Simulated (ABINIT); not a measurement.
**A GW chain in ABINIT: ZnCl2 (P4_2/nmc)**

Aim: the G0W0 gap of ZnCl2 (P4_2/nmc) on LDA, step by step.

Method: LDA and many-body steps on it, plane waves, in ABINIT 10.8.3.

The database entry behind the starting cell has ideal inner coordinates that were not refined, so it need not match the best structure at ambient conditions.

**1. The starting structure**

Symmetry: P4_2/nmc, No. 137, tetragonal system. Conventional cell: a = 3.700 Å, b = 3.700 Å, c = 10.670 Å, α = 90.00°, β = 90.00°, γ = 90.00°. Nearest to Zn lie 4 Cl at 2.28 Å. Cl has 2 Zn at 2.28 Å nearest. Farther neighbours and most contacts between anions are not listed.

Structure file:

```cif
data_structure
_symmetry_space_group_name_H-M 'P 1'
_symmetry_Int_Tables_number 1
_cell_length_a 3.7000
_cell_length_b 3.7000
_cell_length_c 10.6700
_cell_angle_alpha 90.000
_cell_angle_beta 90.000
_cell_angle_gamma 90.000
_cell_volume 146.07
loop_
_atom_site_label
_atom_site_type_symbol
_atom_site_fract_x
_atom_site_fract_y
_atom_site_fract_z
_atom_site_occupancy
Zn1 Zn 0.00000 0.00000 0.00000 1
Zn2 Zn 0.50000 0.50000 0.50000 1
Cl3 Cl 0.00000 0.50000 0.12500 1
Cl4 Cl 0.00000 0.50000 0.62500 1
Cl5 Cl 0.50000 0.00000 0.37500 1
Cl6 Cl 0.50000 0.00000 0.87500 1
```

The cell and positions come from the Crystallography Open Database and are kept as given unless a step says otherwise.

**2. Ground state**

This step: ABINIT 10.8.3; DFT, LDA, plane waves, norm-conserving pseudopotentials.

The ground-state density comes first.

File run.abi:

```
acell 3*1.0 Angstrom
rprim 
  3.700000000000 0.000000000000 0.000000000000
  0.000000000000 3.700000000000 0.000000000000
  0.000000000000 0.000000000000 10.670000000000
ntypat 2
znucl 30 17
natom 6
typat 1 1 2 2 2 2
xred 
  0.000000000000 0.000000000000 0.000000000000
  0.500000000000 0.500000000000 0.500000000000
  0.000000000000 0.500000000000 0.125000000000
  0.000000000000 0.500000000000 0.625000000000
  0.500000000000 0.000000000000 0.375000000000
  0.500000000000 0.000000000000 0.875000000000
pp_dirpath "pseudos"
pseudos "Zn.upf, Cl.upf"
ecut 30
ngkpt 6 6 2
nshiftk 1
shiftk 0 0 0
kptopt 1
chksymbreak 0
nband 41
occopt 1
tolvrs 1e-10
nstep 60
prtwf 0
optforces 0
optstress 0
indata_prefix "in"
outdata_prefix "out"
tmpdata_prefix "tmp"
```

The run is started by

```sh
$ OMP_NUM_THREADS=1 mpirun -n 8 abinit run.abi > log
```

Numbers of over 12 decimals in the logs are rounded to 6 here.

The log of the run:

```text
.Version 10.8.3 of ABINIT. v10.8.2 released Aug 2026.

 Symmetries : space group P4_2/n m c (#137); Bravais tP (primitive tetrag.)
================================================================================
 Values of the parameters that define the memory need of the present run
     intxc =       0    ionmov =       0      iscf =       7    lmnmax =       6
     lnmax =       6     mgfft =     100  mpssoang =       3    mqgrid =    4972
     natom =       6  nloc_mem =       1    nspden =       1   nspinor =       1
    nsppol =       1      nsym =      16    n1xccc =    2501    ntypat =       2
    occopt =       1   xclevel =       1
-    mband =          41        mffmem =           1         mkmem =           3
       mpw =        7768          nfft =      129600          nkpt =          20
================================================================================
  Rough estimation (10% accuracy) of disk space for files :
================================================================================

--------------------------------------------------------------------------------
------------- Echo of variables that govern the present computation ------------
--------------------------------------------------------------------------------
 -outvars: echo values of preprocessed input variables --------
            acell      1.8897261259E+00  1.8897261259E+00  1.8897261259E+00 Bohr

      chksymbreak           0
             ecut      3.00000000E+01 Hartree
-          fftalg         312

              ixc       -1012
              kpt      0.00000000E+00  0.00000000E+00  0.00000000E+00
                       1.66666667E-01  0.00000000E+00  0.00000000E+00
                       3.33333333E-01  0.00000000E+00  0.00000000E+00
                       5.00000000E-01  0.00000000E+00  0.00000000E+00
                       1.66666667E-01  1.66666667E-01  0.00000000E+00
                       3.33333333E-01  1.66666667E-01  0.00000000E+00
                       5.00000000E-01  1.66666667E-01  0.00000000E+00
                       3.33333333E-01  3.33333333E-01  0.00000000E+00
                       5.00000000E-01  3.33333333E-01  0.00000000E+00
   [... 9 further rows ...]
                       5.00000000E-01  3.33333333E-01  5.00000000E-01
                       5.00000000E-01  5.00000000E-01  5.00000000E-01
         kptrlatt        6    0    0      0    6    0      0    0    2
          kptrlen      4.03267555E+01
P           mkmem           3
            natom           6
            nband          41
            ngfft          36      36     100
             nkpt          20
            nstep          60
             nsym          16
           ntypat           2
              occ      2.000000  2.000000  2.000000  2.000000  2.000000  2.000000
                       2.000000  2.000000  2.000000  2.000000  2.000000  2.000000
                       2.000000  2.000000  2.000000  2.000000  2.000000  2.000000
                       2.000000  2.000000  2.000000  2.000000  2.000000  2.000000
                       2.000000  2.000000  2.000000  2.000000  2.000000  2.000000
                       2.000000  2.000000  2.000000  2.000000  0.000000  0.000000
                       0.000000  0.000000  0.000000  0.000000  0.000000
        optforces           0
        optstress           0
            prtwf           0
            rprim      3.7000000000E+00  0.0000000000E+00  0.0000000000E+00
[...]
spgroup         137

           tolvrs      1.00000000E-10

             xred      0.0000000000E+00  0.0000000000E+00  0.0000000000E+00
[...]
znucl       30.00000   17.00000

================================================================================

 chkinp: Checking input parameters for consistency.

================================================================================
== DATASET  1 ==================================================================
-   mpi_nproc: 8, omp_nthreads: 1 (-1 if OMP is not activated)

--- !DatasetInfo
iteration_state: {dtset: 1, }
dimensions: {natom: 6, nkpt: 20, mband: 41, nsppol: 1, nspinor: 1, nspden: 1, mpw: 7768, }
cutoff_energies: {ecut:  30.0, pawecutdg:  -1.0, }
electrons: {nelect:   6.80000000E+01, charge:   0.00000000E+00, occopt:   1.00000000E+00, tsmear:   1.00000000E-02, }

 Real(R)+Recip(G) space primitive vectors, cartesian coordinates (Bohr,Bohr^-1):
 R(1)=  6.9919867  0.0000000  0.0000000  G(1)=  0.1430209  0.0000000  0.0000000
 R(2)=  0.0000000  6.9919867  0.0000000  G(2)=  0.0000000  0.1430209  0.0000000
 R(3)=  0.0000000  0.0000000 20.1633778  G(3)=  0.0000000  0.0000000  0.0495949
 Unit cell volume ucvol=  9.8574474E+02 bohr^3
 Angles (23,13,12)=  9.00000000E+01  9.00000000E+01  9.00000000E+01 degrees

 getcut: wavevector=  0.0000  0.0000  0.0000  ngfft=  36  36 100
         ecut(hartree)=     30.000   => boxcut(ratio)=   2.01146

--- Pseudopotential description ------------------------------------------------
- Zn Generated using ONCVPSP code by D. R. Hamann
- 30.00000  20.00000  180309                  znucl, zion, pspdat
12 -1012 2 -1 1296                            pspcod,pspxc,lmax,lloc,mmax
     nproj     2     2     2
  pspatm : epsatm=   26.73031766
         --- l  ekb(1:nproj) -->
[...]
pspatm: atomic psp has been read  and splines computed

- Cl Generated using ONCVPSP code by D. R. Hamann
- 17.00000   7.00000  180309                  znucl, zion, pspdat
12 -1012 2 -1 1016                            pspcod,pspxc,lmax,lloc,mmax
     nproj     2     2     2
  pspatm : epsatm=    8.88507506
         --- l  ekb(1:nproj) -->
[...]
pspatm: atomic psp has been read  and splines computed

   6.05206362E+03                                ecore*ucvol(ha*bohr**3)
--------------------------------------------------------------------------------

_setup2: Arith. and geom. avg. npw (full set) are    7738.097    7738.072

================================================================================

--- !BeginCycle
iteration_state: {dtset: 1, }
solver: {iscf: 7, nstep: 60, nline: 4, wfoptalg: 0, }
tolerances: {tolvrs: 1.00E-10, }

     iter   Etot(hartree)      deltaE(h)  residm     vres2
 ETOT  1  -472.80434713061    -4.728E+02 2.824E-01 2.074E+04
 ETOT  2  -475.87297722578    -3.069E+00 1.402E-01 3.236E+04
 ETOT  3  -482.65569018713    -6.783E+00 5.513E-02 4.039E+03
 ETOT  4  -483.19853851514    -5.428E-01 1.116E-02 1.999E+03
 ETOT  5  -483.45539009357    -2.569E-01 9.638E-03 7.354E+02
 ETOT  6  -483.55636812663    -1.010E-01 7.257E-03 2.805E+02
 ETOT  7  -483.59662744408    -4.026E-02 1.749E-03 8.623E+01
 ETOT  8  -483.61526603105    -1.864E-02 1.376E-03 1.639E+00
 ETOT  9  -483.61518658489     7.945E-05 4.728E-04 1.723E+00
 ETOT 10  -483.61556440327    -3.778E-04 8.921E-04 2.057E-04
 ETOT 11  -483.61556477053    -3.673E-07 5.818E-04 2.730E-05
 ETOT 12  -483.61556477861    -8.079E-09 5.699E-04 1.325E-06
 ETOT 13  -483.61556477870    -9.737E-11 5.509E-04 8.608E-08
 ETOT 14  -483.61556477874    -3.479E-11 1.169E-03 3.350E-09
 ETOT 15  -483.61556477871     2.422E-11 2.806E-04 4.916E-10
 ETOT 16  -483.61556477871     4.093E-12 9.958E-04 5.035E-12

 At SCF step   16       vres2   =  5.03E-12 < tolvrs=  1.00E-10 =>converged.

--- !ResultsGS
iteration_state: {dtset: 1, }
comment   : Summary of ground state results
lattice_vectors:
- [  6.9919867,   0.0000000,   0.0000000, ]
- [  0.0000000,   6.9919867,   0.0000000, ]
- [  0.0000000,   0.0000000,  20.1633778, ]
lattice_lengths: [   6.99199,    6.99199,   20.16338, ]
lattice_angles: [ 90.000,  90.000,  90.000, ] # degrees, (23, 13, 12)
lattice_volume:   9.8574474E+02
convergence: {deltae:  4.093E-12, res2:  5.035E-12, residm:  9.958E-04, diffor:  0.000E+00, }
etotal    :  -4.83615565E+02
entropy   :   0.00000000E+00
fermie    :  -1.48995630E-03
cartesian_stress_tensor: null
pressure_GPa: null
xred      :
- [  0.0000E+00,   0.0000E+00,   0.0000E+00, Zn]
- [  5.0000E-01,   5.0000E-01,   5.0000E-01, Zn]
- [  0.0000E+00,   5.0000E-01,   1.2500E-01, Cl]
- [  0.0000E+00,   5.0000E-01,   6.2500E-01, Cl]
- [  5.0000E-01,   0.0000E+00,   3.7500E-01, Cl]
- [  5.0000E-01,   0.0000E+00,   8.7500E-01, Cl]
cartesian_forces: null
force_length_stats: {min: null, max: null, mean: null, }

 Integrated electronic density in atomic spheres:
 ------------------------------------------------
 Atom  Sphere_radius  Integrated_density
[...]
================================================================================

 ----iterations are completed or convergence reached----

 Mean square residual over all n,k,spin=   14.228E-07; max=  99.580E-05
 reduced coordinates (array xred) for    6 atoms
[...]
0.500000000000      0.500000000000      0.500000000000
       0.000000000000      0.500000000000      0.125000000000
       0.000000000000      0.500000000000      0.625000000000
       0.500000000000      0.000000000000      0.375000000000
       0.500000000000      0.000000000000      0.875000000000
 rms dE/dt=  0.0000E+00; max dE/dt=  0.0000E+00; dE/dt below (all hartree)
    1       0.000000000000      0.000000000000      0.000000000000
    2       0.000000000000      0.000000000000      0.000000000000
    3       0.000000000000      0.000000000000      0.000000000000
    4       0.000000000000      0.000000000000      0.000000000000
    5       0.000000000000      0.000000000000      0.000000000000
    6       0.000000000000      0.000000000000      0.000000000000

 cartesian coordinates (angstrom) at end:
    1      0.000000     0.000000     0.000000
    2      1.850000     1.850000     5.335000
    3      0.000000     1.850000     1.333750
    4      0.000000     1.850000     6.668750
    5      1.850000     0.000000     4.001250
    6      1.850000     0.000000     9.336250
 length scales=  1.889726125908  1.889726125908  1.889726125908 bohr
              =  1.000000000000  1.000000000000  1.000000000000 angstroms
 prteigrs : about to open file out_EIG
 Fermi (or HOMO) energy (hartree) =  -0.00149   Average Vxc (hartree)=  -0.33802
 Eigenvalues (hartree) for nkpt=  20  k points:
 kpt#   1, nband= 41, wtk=  0.01389, kpt=  0.0000  0.0000  0.0000 (reduced coord)
  -4.54175   -4.54175   -2.86847   -2.86846   -2.86770   -2.86770   -2.86761   -2.86761
  -0.51680   -0.50914   -0.49835   -0.48963   -0.20503   -0.20503   -0.20436   -0.20436
  -0.19914   -0.19689   -0.19439   -0.19436   -0.18414   -0.18379   -0.11921   -0.10015
  -0.05890   -0.05890   -0.05033   -0.05033   -0.04368   -0.01317   -0.01317   -0.00630
  -0.00149   -0.00149    0.12754    0.17564    0.19997    0.21622    0.30582    0.30831
   0.35006
 prteigrs : prtvol=0 or 1, do not print more k-points.

--- !EnergyTerms
iteration_state     : {dtset: 1, }
comment             : Components of total free energy in Hartree
kinetic             :  2.06595891139433E+02
hartree             :  2.27136479395274E+02
xc                  : -6.20684797691455E+01
Ewald energy        : -2.04516905255026E+02
psp_core            :  6.13958498032733E+00
local_psp           : -5.69716902234283E+02
non_local_psp       : -8.71852330352896E+01
total_energy        : -4.83615564778710E+02
total_energy_eV     : -1.31598499277617E+04
band_energy         : -6.19427188117596E+01

== END DATASET(S) ==============================================================
================================================================================

 -outvars: echo values of variables after computation  --------
           etotal     -4.8361556478E+02
            nband          41
             nkpt          20
          spgroup         137
 [... the other variables as echoed above ...]

 Calculation completed.
```

Elapsed: 1.8 min, on 8 MPI ranks of Arm Neoverse N1, shared host; peak memory 0.77 GiB.

Numbers from this step:

| Property | Result |
| --- | --- |
| total energy | -13159.8499 eV |
| gap | 3.511 eV |
| k of the valence top | 0, 0, 0 |
| k of the conduction bottom | 0, 0, 0 |
| least direct gap | 3.511 eV |

The gap is direct, at Γ.

(Part 1 of 3 ends here.)

[Paths, hosts, dates, memory and timing lines, banners, echoed tables and standing remarks are left out of the program output.]

[Logs are printed without paths, hosts, clocks, repeated set-up lines and the standing remarks that a program may print on its own settings, such as how far it seeks lower states.]

[Runs of the session that timed out or met a known fault of the program may be left out.]

[Hosts, paths, dates, database ids (printed as entryN), source tags and the programs' standing remarks are cut or masked in the printed files.]

[G0W0 gaps are taken among the corrected bands and points alone; a level outside them can change the order at an edge.]

[Where the unnamed code stands beside ABINIT at settings called matched, ABINIT's density can come from a denser mesh and the files from another edition; pairs whose starting gaps differed by over 0.03 eV were left out, so agreement reads better than it is.]
